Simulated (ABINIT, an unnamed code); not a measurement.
**A GW chain in ABINIT: LiBr (P6_3mc)**

Wanted: ground state, empty states, screening and self-energy for LiBr (P6_3mc).

Calculated with ABINIT 10.8.3; LDA and many-body steps on it, plane waves.

Most raw output is cut from this account.

**1. Starting point**

It takes space group P6_3mc (No. 186, hexagonal). The conventional cell has a = 4.140 Å, b = 4.140 Å, c = 6.693 Å, α = 90.00°, β = 90.00°, γ = 120.00°. Nearest to Li lie 4 Br at 2.52 to 2.54 Å. Br has 4 Li at 2.52 to 2.54 Å nearest. Farther neighbours and most contacts between anions are not listed.

The cell and positions are those that the Materials Project relaxed with its own functionals (PBE, PBE+U or r2SCAN), kept fixed. This is not the form that LiBr usually takes at ambient conditions.

**2. Ground state**

This step: ABINIT 10.8.3; DFT, LDA, plane waves, norm-conserving pseudopotentials.

The ground-state density comes first.

Input file run.abi:

```
acell 3*1.0 Angstrom
rprim 
  4.139870978409 -0.000000000002 0.000000000000
  -2.069935489203 3.585233435693 0.000000000000
  0.000000000000 0.000000000000 6.693291490000
ntypat 2
znucl 3 35
natom 4
typat 1 1 2 2
xred 
  0.666666666667 0.333333333333 0.876875240000
  0.333333333333 0.666666666667 0.376875240000
  0.666666666667 0.333333333333 0.498122760000
  0.333333333333 0.666666666667 0.998122760000
pp_dirpath "pseudos"
pseudos "Li.upf, Br.upf"
ecut 33
ngkpt 6 6 4
nshiftk 1
shiftk 0 0 0
kptopt 1
chksymbreak 0
nband 16
occopt 1
tolvrs 1e-10
nstep 60
prtwf 0
optforces 0
optstress 0
indata_prefix "in"
outdata_prefix "out"
tmpdata_prefix "tmp"
```

Launch:

```sh
$ OMP_NUM_THREADS=1 mpirun -n 4 abinit run.abi > log
```

Wall time 24 s (4 MPI ranks of Arm Neoverse V1, shared host); peak memory 0.38 GiB.

This step gave:

```yaml
total_energy: -1252.4260 eV
gap: 4.634 eV
k_of_the_valence_top: 0, 0, 0
k_of_the_conduction_bottom: 0, 0, 0
least_direct_gap: 4.634 eV
```

The gap is direct, at Γ.

**3. Bands along the symmetry lines**

Levels along a band path, at the cheap level, show where the edges lie and whether the meshes to come will hold them.

Input file run.abi:

```
acell 3*1.0 Angstrom
rprim 
  4.139870978409 -0.000000000002 0.000000000000
  -2.069935489203 3.585233435693 0.000000000000
  0.000000000000 0.000000000000 6.693291490000
ntypat 2
znucl 3 35
natom 4
typat 1 1 2 2
xred 
  0.666666666667 0.333333333333 0.876875240000
  0.333333333333 0.666666666667 0.376875240000
  0.666666666667 0.333333333333 0.498122760000
  0.333333333333 0.666666666667 0.998122760000
pp_dirpath "pseudos"
pseudos "Li.upf, Br.upf"
ecut 33
iscf -2
irdden 1
kptopt 0
nkpt 75
kpt 
  0.00000000 0.00000000 0.00000000
  0.06250000 0.00000000 0.00000000
  0.12500000 0.00000000 0.00000000
  0.18750000 0.00000000 0.00000000
  0.25000000 0.00000000 0.00000000
  0.31250000 0.00000000 0.00000000
  0.37500000 0.00000000 0.00000000
  0.43750000 0.00000000 0.00000000
  0.50000000 0.00000000 0.00000000
  0.47916667 0.04166667 0.00000000
  0.45833333 0.08333333 0.00000000
  0.43750000 0.12500000 0.00000000
  0.41666666 0.16666666 0.00000000
  0.39583333 0.20833333 0.00000000
  0.37500000 0.25000000 0.00000000
  0.35416666 0.29166666 0.00000000
  0.33333333 0.33333333 0.00000000
  0.29166666 0.29166666 0.00000000
  0.25000000 0.25000000 0.00000000
  0.20833333 0.20833333 0.00000000
  0.16666666 0.16666666 0.00000000
  0.12500000 0.12500000 0.00000000
  0.08333333 0.08333333 0.00000000
  0.04166667 0.04166667 0.00000000
  0.00000000 0.00000000 0.00000000
  0.00000000 0.00000000 0.06250000
  0.00000000 0.00000000 0.12500000
  0.00000000 0.00000000 0.18750000
  0.00000000 0.00000000 0.25000000
  0.00000000 0.00000000 0.31250000
  0.00000000 0.00000000 0.37500000
  0.00000000 0.00000000 0.43750000
  0.00000000 0.00000000 0.50000000
  0.06250000 0.00000000 0.50000000
  0.12500000 0.00000000 0.50000000
  0.18750000 0.00000000 0.50000000
  0.25000000 0.00000000 0.50000000
  0.31250000 0.00000000 0.50000000
  0.37500000 0.00000000 0.50000000
  0.43750000 0.00000000 0.50000000
  0.50000000 0.00000000 0.50000000
  0.47916667 0.04166667 0.50000000
  0.45833333 0.08333333 0.50000000
  0.43750000 0.12500000 0.50000000
  0.41666666 0.16666666 0.50000000
  0.39583333 0.20833333 0.50000000
  0.37500000 0.25000000 0.50000000
  0.35416666 0.29166666 0.50000000
  0.33333333 0.33333333 0.50000000
  0.29166666 0.29166666 0.50000000
  0.25000000 0.25000000 0.50000000
  0.20833333 0.20833333 0.50000000
  0.16666666 0.16666666 0.50000000
  0.12500000 0.12500000 0.50000000
  0.08333333 0.08333333 0.50000000
  0.04166667 0.04166667 0.50000000
  0.00000000 0.00000000 0.50000000
  0.50000000 0.00000000 0.50000000
  0.50000000 0.00000000 0.43750000
  0.50000000 0.00000000 0.37500000
  0.50000000 0.00000000 0.31250000
  0.50000000 0.00000000 0.25000000
  0.50000000 0.00000000 0.18750000
  0.50000000 0.00000000 0.12500000
  0.50000000 0.00000000 0.06250000
  0.50000000 0.00000000 0.00000000
  0.33333333 0.33333333 0.50000000
  0.33333333 0.33333333 0.43750000
  0.33333333 0.33333333 0.37500000
  0.33333333 0.33333333 0.31250000
  0.33333333 0.33333333 0.25000000
  0.33333333 0.33333333 0.18750000
  0.33333333 0.33333333 0.12500000
  0.33333333 0.33333333 0.06250000
  0.33333333 0.33333333 0.00000000
istwfk *1
nband 17
nbdbuf 2
tolwfr 1e-08
nstep 40
prtwf 0
prtvol 0
indata_prefix "in"
outdata_prefix "out"
tmpdata_prefix "tmp"
```

It took 35 s on 4 MPI ranks; peak memory 0.39 GiB; 2.3 min of CPU time.

This step gave:

```yaml
gap: 4.634 eV
k_of_the_valence_top: 0, 0, 0
k_of_the_conduction_bottom: 0, 0, 0
least_direct_gap: 4.634 eV
```

The gap is 4.634 eV, as in the run before at this level.

Electronic bands along the path, in eV, zero at the top of the highest filled band:

```tsv
point	band 7	band 8	band 9	band 10	band 11	band 12	band 13	band 14
Γ	-0.40	-0.04	-0.04	0.00	4.63	6.67	8.44	8.44
halfway	-0.93	-0.71	-0.21	-0.20	5.84	7.37	7.98	8.88
M	-1.28	-0.97	-0.66	-0.36	6.55	6.62	7.56	8.79
halfway	-1.27	-1.09	-0.74	-0.64	6.59	7.36	7.77	9.13
K	-1.35	-1.07	-0.92	-0.92	6.39	8.43	8.78	8.78
halfway	-1.21	-0.69	-0.39	-0.28	6.22	7.58	8.14	8.22
Γ	-0.40	-0.04	-0.04	0.00	4.63	6.67	8.44	8.44
halfway	-0.35	-0.35	-0.10	-0.10	5.11	6.53	8.48	8.48
A	-0.22	-0.22	-0.22	-0.22	5.98	5.98	8.69	8.69
halfway	-0.66	-0.66	-0.47	-0.47	6.36	6.36	8.37	8.37
L	-0.69	-0.69	-0.65	-0.65	6.05	6.05	8.39	8.39
halfway	-1.10	-1.10	-0.51	-0.51	6.54	6.54	8.41	8.41
H	-1.53	-1.53	-0.47	-0.47	7.24	7.24	7.70	7.70
halfway	-0.77	-0.77	-0.52	-0.52	6.55	6.55	8.27	8.27
A	-0.22	-0.22	-0.22	-0.22	5.98	5.98	8.69	8.69
jump to L	-0.69	-0.69	-0.65	-0.65	6.05	6.05	8.39	8.39
halfway	-1.03	-0.89	-0.55	-0.46	6.05	6.49	8.45	8.55
M	-1.28	-0.97	-0.66	-0.36	6.55	6.62	7.56	8.79
jump to H	-1.53	-1.53	-0.47	-0.47	7.24	7.24	7.70	7.70
halfway	-1.55	-1.21	-0.65	-0.65	6.80	7.78	7.78	8.31
K	-1.35	-1.07	-0.92	-0.92	6.39	8.43	8.78	8.78
```

**4. Empty states on the mesh, 3×3×2 mesh, 187 bands**

The sums over transitions need many empty states on a uniform mesh; this step solves for them.

Input file run.abi:

```
acell 3*1.0 Angstrom
rprim 
  4.139870978409 -0.000000000002 0.000000000000
  -2.069935489203 3.585233435693 0.000000000000
  0.000000000000 0.000000000000 6.693291490000
ntypat 2
znucl 3 35
natom 4
typat 1 1 2 2
xred 
  0.666666666667 0.333333333333 0.876875240000
  0.333333333333 0.666666666667 0.376875240000
  0.666666666667 0.333333333333 0.498122760000
  0.333333333333 0.666666666667 0.998122760000
pp_dirpath "pseudos"
pseudos "Li.upf, Br.upf"
ecut 33
ngkpt 3 3 2
nshiftk 1
shiftk 0 0 0
kptopt 1
chksymbreak 0
iscf -2
irdden 1
istwfk *1
nband 187
nbdbuf 16
tolwfr 1e-09
nstep 60
prtvol 0
indata_prefix "in"
outdata_prefix "out"
tmpdata_prefix "tmp"
```

Run time: 96 s. Hardware: 4 MPI ranks; peak memory 0.42 GiB; 6.4 min of CPU time.

This step gave:

```
gap                                                           : 4.634 eV
k of the valence top                                          : 0, 0, 0
k of the conduction bottom                                    : 0, 0, 0
least direct gap                                              : 4.634 eV
k points computed                                             : 6
lowest point of the top converged band, above the valence top : 75.5236 eV
```

On this mesh the gap is 4.634 eV.

**5. Screening, 3×3×2 mesh, 171 bands, screening to 176.9 eV**

The RPA dielectric matrix is built and inverted for each q.

This step: RPA screening on LDA, plane waves, norm-conserving pseudopotentials.

Changes to run.abi since step 4:

```diff
@@ -22,10 +22,11 @@
 chksymbreak 0
-iscf -2
-irdden 1
 istwfk *1
-nband 187
-nbdbuf 16
-tolwfr 1e-09
-nstep 60
-prtvol 0
+occopt 1
+irdwfk 1
+optdriver 3
+nband 171
+ecuteps 6.5
+inclvkb 2
+awtr 1
+symchi 1
 indata_prefix "in"
```

The job ended after 34 s (4 MPI ranks; peak memory 1 GiB).

Numbers from this step:

```
ε∞ with local fields, on this mesh, along the program's q direction : 2.815
the same without local fields                                       : 3.368
plasma frequency                                                    : 16.66 eV
plane waves in the screening matrix                                 : 549
```

Local fields lower ε∞ by 16 %. On a Γ-centred mesh this coarse the value itself is usually too large, while a short band sum pulls it down.

**6. Self-energy, 3×3×2 mesh, 171 bands, screening to 176.9 eV**

The self-energy is evaluated for the states that the input lists, and the levels follow from it, in one-shot runs by the linearised quasiparticle equation.

This step: G0W0 on LDA, plane waves, norm-conserving pseudopotentials.

Changes to run.abi since step 5:

```diff
@@ -25,8 +25,15 @@
 irdwfk 1
-optdriver 3
+optdriver 4
 nband 171
+gwcalctyp 0
+ecutsigx 33
+symsigma 1
+nkptgw 1
+kptgw 
+  0.0000000000 0.0000000000 0.0000000000
+bdgw 
+  8 12
 ecuteps 6.5
-inclvkb 2
-awtr 1
-symchi 1
+irdscr 1
+ppmodel 1
 indata_prefix "in"
```

It took 20 s on 4 MPI ranks; peak memory 1.3 GiB.

Numbers from this step:

* G0W0 gap on the points computed: 7.219 eV
* starting gap on the mesh: 4.634 eV
* k of the valence top: 0, 0, 0
* k of the conduction bottom: 0, 0, 0
* Z at the valence top: 0.81
* Z at the conduction bottom: 0.851
* least direct G0W0 gap on the computed points: 7.219 eV

The gap on the mesh goes from 4.63 eV to 7.22 eV, a correction of +2.59 eV.

Limits: finite bands, cutoff and mesh; no spin-orbit coupling; coarse k mesh. v1 is the top filled band, c1 the lowest empty one. The levels before and after the correction (eV, zero at the valence-band top of each column):

```tsv
	conduction bottom	valence top
Kohn-Sham	4.63	0.00
G0W0	7.22	0.00
```

```tsv
	level	energy (eV)
Kohn-Sham	Γ v3-v2	-0.042
Kohn-Sham	Γ v1	0.000
Kohn-Sham	Γ c1	4.634
Kohn-Sham	Γ c2	6.666
G0W0	Γ v3-v2	-0.069
G0W0	Γ v1	0.000
G0W0	Γ c1	7.219
G0W0	Γ c2	9.422
```

**7. Where the time went**

Times are wall times on 4 MPI ranks of Arm Neoverse V1, shared host, good to a factor of about two.

```tsv
step	time	share	memory (GiB)
ground state	24 s	11 %	0.38
bands along the symmetry lines	35 s	17 %	0.39
empty states on the mesh	96 s	46 %	0.42
screening	34 s	16 %	1.0
self-energy	20 s	10 %	1.3
```

**8. Summary of results**

```yaml
lda_gap: 4.63 eV, direct
g0w0_gap_on_the_mesh: 7.22 eV
gw_settings: 3×3×2 mesh, 171 bands, screening to 176.9 eV, Godby-Needs plasmon pole
known_limits: not at the basis limit; no spin-orbit coupling; coarse k mesh
```

In words: G0W0 moves the gap on the mesh from 4.63 eV to 7.22 eV (+2.59 eV), with Z of 0.81 and 0.85 at the edges. Local fields lower the RPA ε∞ on this mesh from 3.37 to 2.81; a Γ-centred mesh this coarse tends to raise both, most where the direct gap is narrow, while a short band sum lowers them. Only 1 of the mesh's irreducible points was corrected, so a valley elsewhere could overtake. The dearest step here is «empty states on the mesh». Bands and cutoff are finite, so the gap is not at the basis limit. The miss can reach some tenths of an eV and take either sign; the mesh is an error of its own. In the G0W0 run levels were corrected at 1 k point alone, so a gap called «on the mesh» is the least over those, and an edge elsewhere would be missed. The 3×3×2 mesh is coarse for this cell, which bears on the long-range parts of exchange and screening. The many-body steps are scalar-relativistic: spin-orbit coupling is not in them.

[Paths, hosts, dates, memory and timing lines, banners, echoed tables and standing remarks are left out of the program output.]

[Logs are printed without paths, hosts, clocks, repeated set-up lines and the standing remarks that a program may print on its own settings, such as how far it seeks lower states.]

[Runs of the session that timed out or met a known fault of the program may be left out.]

[Hosts, paths, dates, database ids (printed as entryN), source tags and the programs' standing remarks are cut or masked in the printed files.]

[G0W0 gaps are taken among the corrected bands and points alone; a level outside them can change the order at an edge.]

[Where the unnamed code stands beside ABINIT at settings called matched, ABINIT's density can come from a denser mesh and the files from another edition; pairs whose starting gaps differed by over 0.03 eV were left out, so agreement reads better than it is.]
